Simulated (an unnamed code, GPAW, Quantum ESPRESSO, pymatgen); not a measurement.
# How much do settings and programs move the PBE cell of Cs2SnI6?

The experiment: a structure determination of Cs2SnI6 (doi:10.1021/ic401215x, 2013; from the Crystallography Open Database) gives coordinates of symmetry Fm-3m and, in the standard setting, a = 11.6276 Å, at 293 K. No second independent entry passed a screen for date, conditions and known doubts. An edge of 11.6416 Å at 300 K is reported in pmc:9919842. The calculations give a static lattice, without the thermal and zero-point expansion that the measured cell holds, so a cell somewhat smaller than measured can be the better one. Before PBE is judged against this, how far do numerical settings and the program move its result?

Calculated with the unnamed code; plane-wave DFT, scalar-relativistic, without spin-orbit coupling; levels PBE, program as each step says.

## (1) Starting point

The structure is cubic, space group Fm-3m (No. 225). Conventional cell: a = 11.628 Å, b = 11.628 Å, c = 11.628 Å, α = 90.00°, β = 90.00°, γ = 90.00°. Nearest to Cs lie 12 I at 4.11 Å. Sn has 6 I at 2.85 Å nearest. Nearest to I lie 1 Sn at 2.85 Å and 4 Cs at 4.11 Å. Farther neighbours and most contacts between anions are not listed.

## (2) PBE, the base run

The work starts with PBE at the base settings of this series. The cutoff is 420 eV.

input.yaml

```yaml
crystal:
  lattice:
    - [0.0, 5.8138, 5.8138]
    - [5.8138, 0.0, 5.8138]
    - [5.8138, 5.8138, 0.0]
  atoms:
    - { symbol: Cs, position: [0.25, 0.25, 0.25] }
    - { symbol: Cs, position: [0.75, 0.75, 0.75] }
    - { symbol: Sn, position: [0.0, 0.0, 0.0] }
    - { symbol: I, position: [0.75464, 0.24536, 0.24536] }
    - { symbol: I, position: [0.24536, 0.75464, 0.24536] }
    - { symbol: I, position: [0.24536, 0.75464, 0.75464] }
    - { symbol: I, position: [0.75464, 0.24536, 0.75464] }
    - { symbol: I, position: [0.24536, 0.24536, 0.75464] }
    - { symbol: I, position: [0.75464, 0.75464, 0.24536] }
kpoints:
  mp_grid: { grid: [4, 4, 4] }
scf:
  occupations: { method: fermi_dirac, width: 0.05 }
hamiltonian:
  xc: pbe
  pseudopotentials: { kind: paw, paw: { folder: soft_1 } }
relax:
  f_tol: 0.01
  max_steps: 60
  cell: { stress_tol: 0.02 }
output:
  forces: true
  stress: true
  write_density: true
  write_potential: true
  elf: true
  volumetric_format: npy
```

Command:

```
> dft run input.yaml --threads 8 --pin off --max-ram 16384MiB --backend cpu --events-out ev --progress --plain --runs-dir out
```

Numbers of over 12 decimals in the logs are rounded to 6 here.

What it wrote:

```text
Engine: dft, aarch64-unknown-linux-gnu
Pseudopotentials: kind: paw
Pseudopotential: Cs, paw, valence charge 9, recommended cutoff 420 eV (normal), soft_1/Cs.paw
Pseudopotential: Sn, paw, valence charge 14, recommended cutoff 420 eV (normal), soft_1/Sn.paw
Pseudopotential: I, paw, valence charge 17, recommended cutoff 420 eV (normal), soft_1/I.paw
Functional definition: PBE
  parameter kappa = 0.804
  parameter beta = 0.066725
  exchange = pbe_x(kappa = kappa, mu = beta*pi^2/3)
  correlation = pbe_c(beta = beta)
Crystal: 9 atoms, lattice volume = 393.016 Å³
Basis set: ecut = 420 eV, 7727 PW (Γ), exchange–correlation on 120×120×120 points (8 copies of the dense FFT grid, shifted against one another)
Bands: 81, of which v1, the nominal top of the filled ones, is band 67 counted from 1 (66 counted from 0)
Symmetry: 48 space group operations
Space group: Fm-3m (ITA 225), of the structure as read, at distance tolerance 7.3e-5 Å
k-points: 8 of 64
Non-local potential: Cs, projectors of the file, l = 0: 3, l = 1: 2, l = 2: 2, l = 3: 2
Non-local potential: Sn, projectors of the file, l = 0: 2, l = 1: 2, l = 2: 2, l = 3: 1
Non-local potential: I, projectors of the file, l = 0: 2, l = 1: 2, l = 2: 2, l = 3: 1
PAW form: soft (Blöchl's): semilocal exchange-correlation on the pseudo side does not see the compensation charge
PAW one-centre angular grid: Cs, 194 points (default); XC on 64 Gauss nodes
PAW one-centre angular grid: Sn, 590 points (default); XC on 64 Gauss nodes
PAW one-centre angular grid: I, 590 points (default); XC on 64 Gauss nodes
Initial density: superposition of atomic densities (chi_scale 0.1, normalization cell, long waves kept (reshape's long-wave potential 0.00 eV rms))
Initial wavefunctions: pseudopotential atomic-orbital guess
Functional: x = pbe(κ = 0.804, μ = 0.219515), c = pbe(β = 0.066725)
SCF iter   1: F=—  HF=-62455.523689 eV  |F-HF|=—  |Δ(HF+E_count)|=         —  Δρ=2.74e-2  dr2=7.42e0  ethr=3.10e-3  ⟨swp⟩=7.6  Hψ=2855  notcnv=0  defer=18
preconditioner: auto → Resta (q_TF=auto, 2.280 Å⁻¹)  ε∞=3.2  [insulator: Δε(μ)=0.296 eV  Ē_g=9.686 eV  σ=0.050 eV  W_gap=0.83  n_scr=64 (ndim 8)  ℏωp=14.5 eV  f_vac=0.031  D(μ)=0.18/eV (n_scr^D=0)  ε∞_Penn≈3.2]
SCF iter   2: F=—  HF=-62453.167669 eV  |F-HF|=—  |Δ(HF+E_count)|=    2.36e0  Δρ=1.21e-2  dr2=1.71e0  ethr=3.10e-3  ⟨swp⟩=4.2  Hψ=1158  notcnv=0  defer=46
SCF iter   3: F=—  HF=-62452.428369 eV  |F-HF|=—  |Δ(HF+E_count)|=   7.39e-1  Δρ=3.72e-3  dr2=1.90e-1  ethr=1.28e-3  ⟨swp⟩=5.2  Hψ=1242  notcnv=0  defer=44
SCF iter   4: F=—  HF=-62452.361636 eV  |F-HF|=—  |Δ(HF+E_count)|=   6.67e-2  Δρ=1.71e-3  dr2=1.89e-2  ethr=1.42e-4  ⟨swp⟩=5.0  Hψ=1365  notcnv=0  defer=42
SCF iter   5: F=—  HF=-62452.361567 eV  |F-HF|=—  |Δ(HF+E_count)|=   6.86e-5  Δρ=3.39e-4  dr2=5.52e-4  ethr=1.41e-5  ⟨swp⟩=2.0  Hψ=984  notcnv=0  defer=42
SCF iter   6: F=—  HF=-62452.362143 eV  |F-HF|=—  |Δ(HF+E_count)|=   5.75e-4  Δρ=1.06e-4  dr2=8.98e-5  ethr=4.12e-7  ⟨swp⟩=2.0  Hψ=1143  notcnv=0  defer=42
SCF iter   7: F=—  HF=-62452.362148 eV  |F-HF|=—  |Δ(HF+E_count)|=   5.16e-6  Δρ=3.28e-5  dr2=6.38e-6  ethr=6.70e-8  ⟨swp⟩=2.0  Hψ=1163  notcnv=0  defer=42
SCF iter   8: F=—  HF=-62452.362170 eV  |F-HF|=—  |Δ(HF+E_count)|=   2.18e-5  Δρ=8.49e-6  dr2=6.54e-7  ethr=4.76e-9  ⟨swp⟩=2.2  Hψ=851  notcnv=0  defer=42
SCF iter   9: F=-62452.362171 eV  HF=-62452.362171 eV  |F-HF|=5.00e-8  |Δ(HF+E_count)|=   1.73e-6  Δρ=2.02e-6  dr2=2.96e-8  ethr=7.46e-11  ⟨swp⟩=10.6  Hψ=4342  notcnv=0
SCF 1 converged in 9 iterations: F = -62452.362171 eV  dr2 = 2.96e-8
  greatest PAW one-centre occupation: 0.999 electrons in one spin orbital (limit 2), on the I atom at site 5 (counted from 0), in its partial waves of l = 2
relax step   1: F+E_penalty+E_count = -62452.36217143 eV  Δ(F+E_penalty+E_count) = +0.000e0 eV  max|allowed force component| = 2.918e-1 eV/Å  Δτ_max = 0.0000 Å  P = +1.579 GPa  Ω = 393.016 Å³  (9 SCF iters, dr2 threshold 1.00e-7 eV, accepted)
[...]
relax step   2: F+E_penalty+E_count = -62452.48299741 eV  Δ(F+E_penalty+E_count) = -1.208e-1 eV  max|allowed force component| = 4.807e-2 eV/Å  Δτ_max = 0.0011 Å  P = +0.575 GPa  Ω = 411.676 Å³  energy of the carried Pulay correction = -8.386e-4 eV  (6 SCF iters, dr2 threshold 9.00e-7 eV, accepted)
[...]
relax step   3: F+E_penalty+E_count = -62452.51651290 eV  Δ(F+E_penalty+E_count) = -3.352e-2 eV  max|allowed force component| = 2.174e-2 eV/Å  Δτ_max = 0.0353 Å  P = +0.113 GPa  Ω = 431.957 Å³  energy of the carried Pulay correction = -1.707e-3 eV  (6 SCF iters, dr2 threshold 8.26e-7 eV, accepted)
[...]
relax step   4: F+E_penalty+E_count = -62452.51755253 eV  Δ(F+E_penalty+E_count) = -1.040e-3 eV  max|allowed force component| = 2.325e-4 eV/Å  Δτ_max = 0.0035 Å  P = +0.010 GPa  Ω = 435.692 Å³  energy of the carried Pulay correction = -1.863e-3 eV  (6 SCF iters, dr2 threshold 3.18e-8 eV, accepted)
[...]
relax step   5: F+E_penalty+E_count = -62452.51893964 eV  Δ(F+E_penalty+E_count) = -1.387e-3 eV  max|allowed force component| = 3.904e-4 eV/Å  Δτ_max = 0.0000 Å  P = +0.007 GPa  Ω = 435.692 Å³  stress off target by 7.00e-3 GPa  SCF on the basis re-selected at this cell (its energy is not comparable with the rows above)  (8 SCF iters)
basis re-selected at this cell: Δ(F+E_penalty+E_count) = -1.387e-3 eV, ΔP = -0.003 GPa vs the last step (what re-selecting the basis moved, of the pressure what is left beyond the Pulay correction that the steps carried, after the strain that the cell walked since its last selection, with what the two solves' SCF thresholds leave and, on support functions, any second-order correction that the steps lacked; it is no m [...]
SCF converged after 8 iterations
Free energy (F): -62452.518940 eV
Harris-Foulkes:  -62452.518940 eV  (|F-HF|=1.46e-11)
Internal energy: -62452.515679 eV  (E = F + TS)
E sigma→0 (E₀):  -62452.517309 eV
Entropy (-TS):   -0.003260 eV (-0.362 meV/atom)
Fermi energy:    3.838037 eV
--- Per-component energies (eV) ---
  E_band       = -2702.296362
  E_kinetic    = 1407.655534
  E_local      = -17427.605031  (includes V_loc(G=0)·N_el)
  E_nonlocal   = 881.337317
  E_hartree    = 7882.740195
  E_xc         = -1130.924443
  E_vxc        = -1019.567662  (∫ρ·V_xc dr)
  E_paw        = -43192.946937  (= ΣΔE_a)
  E_vpaw       = -2309.582126  (= ΣTr[D̂ρ^β])
  E_aug_tail   = -0.014715  (compensation charges beyond the density's cutoff)
  E_ewald      = -10872.757599
  E_smearing   = -0.003260  (= −TS)
  E_closure    = 0.000000  (closes the sum)
  Σ components = -62452.518940   (vs F -62452.518940, Δ=0.00e0)
--- Forces (eV/Å), atoms counted from 1 ---
  atom   1  Cs     0.00000000     0.00000000     0.00000000
  atom   2  Cs     0.00000000    -0.00000000    -0.00000000
  atom   3  Sn     0.00000000    -0.00000000    -0.00000000
  atom   4  I     -0.00039041    -0.00000000    -0.00000000
  atom   5  I     -0.00000000    -0.00039041    -0.00000000
  atom   6  I      0.00039041     0.00000000     0.00000000
  atom   7  I      0.00000000     0.00039041     0.00000000
  atom   8  I      0.00000000    -0.00000000    -0.00039041
  atom   9  I     -0.00000000     0.00000000     0.00039041
  max |Σ_I F_I| component: 4.86e-18 eV/Å
--- Stress (GPa, compression-positive) ---
        0.006996      -0.000000      -0.000000
        0.000000       0.006996      -0.000000
       -0.000000       0.000000       0.006996
  P = ⅓ Tr σ = 0.0070 GPa (0.070 kbar)
--- Band table (eV; the first three rows and the last of 8) ---
  k-point 0: bands = [... 63 lower, 3.2026, 3.6418, 3.6418, 3.6418, 3.8907, 7.6663, 7.6663, 7.6663, ... 10 higher]
  k-point 1: bands = [... 63 lower, 3.2197, 3.4889, 3.4889, 3.5322, 4.3304, 7.4565, 8.1110, 8.1110, ... 10 higher]
  k-point 2: bands = [... 63 lower, 3.2198, 3.3577, 3.3914, 3.3914, 4.6766, 7.2000, 8.5701, 8.5701, ... 10 higher]
  k-point 7: bands = [... 63 lower, 2.9948, 3.0677, 3.3364, 3.3364, 4.9334, 8.0518, 8.2533, 8.2533, ... 10 higher]
--- Relaxed structure (4 steps of the walk, 4 accepted, 1 SCFs on fresh bases) ---
  F+E_penalty+E_count = -62452.51893964 eV   max|allowed force component| = 3.904e-4 eV/Å   (the final SCF, on the basis selected at the relaxed cell)
  cell:  # Å, volume = 435.6919 Å³
    - [0, 6.017043, 6.017043]
    - [6.017043, 0, 6.017043]
    - [6.017043, 6.017043, 0]
  atoms:
    - { symbol: Cs, position: [0.25, 0.25, 0.25] }
    - { symbol: Cs, position: [0.75, 0.75, 0.75] }
    - { symbol: Sn, position: [2.0928063768014787e-19, 0, -1.927039535074627e-19] }
    - { symbol: I, position: [0.758068, 0.241932, 0.241932] }
    - { symbol: I, position: [0.241932, 0.758068, 0.241932] }
    - { symbol: I, position: [0.241932, 0.758068, 0.758068] }
    - { symbol: I, position: [0.758068, 0.241932, 0.758068] }
    - { symbol: I, position: [0.241932, 0.241932, 0.758068] }
    - { symbol: I, position: [0.758068, 0.758068, 0.241932] }
```

Elapsed: 15 s, on 8 threads of Arm Neoverse V2, shared host; peak memory 1.6 GiB.

Step by step:

| step | energy less that of the first step (eV) | largest force component (eV/Å) | pressure (GPa) | volume (Å³) |
| --- | --- | --- | --- | --- |
| 1 | 0.0000 | 0.2918 | 1.58 | 393.02 |
| 2 | -0.1208 | 0.0481 | 0.57 | 411.68 |
| 3 | -0.1543 | 0.0217 | 0.11 | 431.96 |
| 4 | -0.1554 | 0.0002 | 0.01 | 435.69 |
| 5* | -0.1568 | 0.0004 | 0.01 | 435.69 |

Relaxation steps marked * repeat the geometry before them on a plane-wave basis chosen anew for their cell, so energy and pressure can jump there.

The run keeps the 48 symmetry operations that it works with, so distortions that break them were not tested.

| conventional cell, symmetrised | before | after | change |
| --- | --- | --- | --- |
| a (Å) | 11.628 | 12.034 | +3.5 % |
| b (Å) | 11.628 | 12.034 | +3.5 % |
| c (Å) | 11.628 | 12.034 | +3.5 % |
| volume (Å³/atom) | 43.67 | 48.41 | +10.9 % |

The atoms that moved most (Å, as changes of fractional coordinates times the final cell):

| atom | dx | dy | dz | length |
| --- | --- | --- | --- | --- |
| I9 | 0.000 | 0.000 | 0.041 | 0.041 |
| I7 | 0.000 | 0.041 | 0.000 | 0.041 |
| I6 | 0.041 | 0.000 | 0.000 | 0.041 |
| I4 | -0.041 | 0.000 | 0.000 | 0.041 |
| I8 | 0.000 | 0.000 | -0.041 | 0.041 |
| I5 | 0.000 | -0.041 | 0.000 | 0.041 |

Final coordinates:

```xyz
9
Lattice="0.0000 6.0170 6.0170 6.0170 0.0000 6.0170 6.0170 6.0170 0.0000" Properties=species:S:1:pos:R:3 pbc="T T T"
Cs    3.0085    3.0085    3.0085
Cs    9.0256    9.0256    9.0256
Sn    0.0000    0.0000    0.0000
I     2.9114    6.0170    6.0170
I     6.0170    2.9114    6.0170
I     9.1227    6.0170    6.0170
I     6.0170    9.1227    6.0170
I     6.0170    6.0170    2.9114
I     6.0170    6.0170    9.1227
```

Conventional cell: a = 12.0341 Å (+3.50 %); volume 48.410 Å³ an atom.

PBE: volume error +10.9 %.

## (3) PBE, cutoff 300 eV

This run takes the base input with another plane-wave cutoff. Stress converges more slowly with the basis than energy does, so cells feel a low cutoff first.

input.yaml: that of step 2 with these lines changed.

```diff
@@ -29,5 +29,3 @@
   stress: true
-  write_density: true
-  write_potential: true
-  elf: true
-  volumetric_format: npy
+basis:
+  ecutwfc: 300
```

What it wrote:

```text
Warning: basis.ecutwfc = 300 eV is below the records' recommended 420 eV, and the density's cutoff is lower with it unless basis.ecutrho_ratio is high enough to keep the records' density cutoff: compare with a run at a higher cutoff
[...]
Crystal: 9 atoms, lattice volume = 393.016 Å³
[...]
- { symbol: Cs, position: [0.75, 0.75, 0.75] }
    - { symbol: Sn, position: [1.5022620031495778e-19, 0, -1.1707283196958802e-19] }
    - { symbol: I, position: [0.757953, 0.242047, 0.242047] }
    - { symbol: I, position: [0.242047, 0.757953, 0.242047] }
    - { symbol: I, position: [0.242047, 0.757953, 0.757953] }
    - { symbol: I, position: [0.757953, 0.242047, 0.757953] }
    - { symbol: I, position: [0.242047, 0.242047, 0.757953] }
    - { symbol: I, position: [0.757953, 0.757953, 0.242047] }
[key lines of the parts left out:]
SCF converged after 7 iterations
Free energy (F): -62452.202230 eV
Fermi energy:    3.845850 eV
P = ⅓ Tr σ = 0.0142 GPa (0.142 kbar)
```

It took 15 s on 8 threads; peak memory 1.1 GiB; 1.7 min of CPU time.

Conventional cell: a = 12.0299 Å (+3.46 %); volume 48.360 Å³ an atom.

PBE, cutoff 300 eV: volume error +10.7 %, against +10.9 % for PBE; the edges move by 0.03 % at most.

## (4) PBE, cutoff 600 eV

This run takes the base input with another plane-wave cutoff. Stress converges more slowly with the basis than energy does, so cells feel a low cutoff first.

input.yaml: that of step 3 with these lines changed.

```diff
@@ -30,2 +30,2 @@
 basis:
-  ecutwfc: 300
+  ecutwfc: 600
```

What it wrote:

```text
[...]
Crystal: 9 atoms, lattice volume = 393.016 Å³
Basis set: ecut = 600 eV, 13323 PW (Γ), exchange–correlation on 144×144×144 points (8 copies of the dense FFT grid, shifted against one another)
Bands: 81, of which v1, the nominal top of the filled ones, is band 67 counted from 1 (66 counted from 0)
Symmetry: 48 space group operations
[...]
k-points: 8 of 64
[...]
- { symbol: Sn, position: [1.989202100722195e-19, 3.3153368345369996e-19, -3.191011703241859e-19] }
    - { symbol: I, position: [0.758048, 0.241952, 0.241952] }
    - { symbol: I, position: [0.241952, 0.758048, 0.241952] }
    - { symbol: I, position: [0.241952, 0.758048, 0.758048] }
    - { symbol: I, position: [0.758048, 0.241952, 0.758048] }
    - { symbol: I, position: [0.241952, 0.241952, 0.758048] }
    - { symbol: I, position: [0.758048, 0.758048, 0.241952] }
[key lines of the parts left out:]
SCF converged after 8 iterations
Free energy (F): -62452.523711 eV
Fermi energy:    3.841502 eV
P = ⅓ Tr σ = 0.0102 GPa (0.102 kbar)
```

Run time: 13 s. Hardware: 8 threads; peak memory 2.4 GiB; 93 s of CPU time.

Conventional cell: a = 12.0326 Å (+3.48 %); volume 48.392 Å³ an atom.

PBE, cutoff 600 eV: volume error +10.8 %, against +10.9 % for PBE; the edges move by 0.01 % at most.

## (5) PBE, k-mesh 5×5×5

This run takes the base input with another k-mesh, to see whether the cell has converged in Brillouin-zone sampling.

input.yaml: that of step 4 with these lines changed.

```diff
@@ -16,3 +16,3 @@
 kpoints:
-  mp_grid: { grid: [4, 4, 4] }
+  mp_grid: { grid: [5, 5, 5] }
 scf:
@@ -29,3 +29 @@
   stress: true
-basis:
-  ecutwfc: 600
```

What it wrote:

```text
[...]
Crystal: 9 atoms, lattice volume = 393.016 Å³
Basis set: ecut = 420 eV, 7727 PW (Γ), exchange–correlation on 120×120×120 points (8 copies of the dense FFT grid, shifted against one another)
Bands: 81, of which v1, the nominal top of the filled ones, is band 67 counted from 1 (66 counted from 0)
Symmetry: 48 space group operations
[...]
k-points: 10 of 125
[...]
- { symbol: Cs, position: [0.750000, 0.750000, 0.750000] }
[...]
- { symbol: I, position: [0.758071, 0.241929, 0.241929] }
    - { symbol: I, position: [0.241929, 0.758071, 0.241929] }
    - { symbol: I, position: [0.241929, 0.758071, 0.758071] }
    - { symbol: I, position: [0.758071, 0.241929, 0.758071] }
    - { symbol: I, position: [0.241929, 0.241929, 0.758071] }
    - { symbol: I, position: [0.758071, 0.758071, 0.241929] }
[key lines of the parts left out:]
SCF converged after 8 iterations
Free energy (F): -62452.519517 eV
Fermi energy:    3.852615 eV
P = ⅓ Tr σ = 0.0052 GPa (0.052 kbar)
```

Wall time 11 s (8 threads); peak memory 1.8 GiB; 81 s of CPU time.

Conventional cell: a = 12.0342 Å (+3.50 %); volume 48.411 Å³ an atom.

PBE, k-mesh 5×5×5: volume error +10.9 %, against +10.9 % for PBE; the edges move by 0.00 % at most.

## (6) PBE, smearing 0.01 eV

This run takes the base input with another smearing width, since occupation smearing acts like an electronic temperature.

input.yaml: that of step 5 with these lines changed.

```diff
@@ -16,5 +16,5 @@
 kpoints:
-  mp_grid: { grid: [5, 5, 5] }
+  mp_grid: { grid: [4, 4, 4] }
 scf:
-  occupations: { method: fermi_dirac, width: 0.05 }
+  occupations: { method: fermi_dirac, width: 0.01 }
 hamiltonian:
```

What it wrote:

```text
[...]
Crystal: 9 atoms, lattice volume = 393.016 Å³
Basis set: ecut = 420 eV, 7727 PW (Γ), exchange–correlation on 120×120×120 points (8 copies of the dense FFT grid, shifted against one another)
Bands: 81, of which v1, the nominal top of the filled ones, is band 67 counted from 1 (66 counted from 0)
Symmetry: 48 space group operations
[...]
k-points: 8 of 64
[...]
- { symbol: Cs, position: [0.750000, 0.750000, 0.750000] }
[...]
- { symbol: I, position: [0.758221, 0.241779, 0.241779] }
    - { symbol: I, position: [0.241779, 0.758221, 0.241779] }
    - { symbol: I, position: [0.241779, 0.758221, 0.758221] }
    - { symbol: I, position: [0.758221, 0.241779, 0.758221] }
    - { symbol: I, position: [0.241779, 0.241779, 0.758221] }
    - { symbol: I, position: [0.758221, 0.758221, 0.241779] }
[key lines of the parts left out:]
SCF converged after 8 iterations
Free energy (F): -62452.518112 eV
Fermi energy:    3.765046 eV
P = ⅓ Tr σ = 0.0018 GPa (0.018 kbar)
```

Elapsed: 9 s, on 8 threads; peak memory 1.6 GiB; 63 s of CPU time.

Conventional cell: a = 12.0394 Å (+3.54 %); volume 48.475 Å³ an atom.

PBE, smearing 0.01 eV: volume error +11.0 %, against +10.9 % for PBE; the edges move by 0.04 % at most.

(Part 1 of 2 ends here.)

[Logs are printed without paths, hosts, clocks, repeated set-up lines and the standing remarks that a program may print on its own settings, such as how far it seeks lower states.]

[Hosts, paths, dates, database ids (printed as entryN), source tags and the programs' standing remarks are cut or masked in the printed files.]

[Quantum ESPRESSO's closing line is left out.]

[This study's Quantum ESPRESSO runs used version 7.5.]
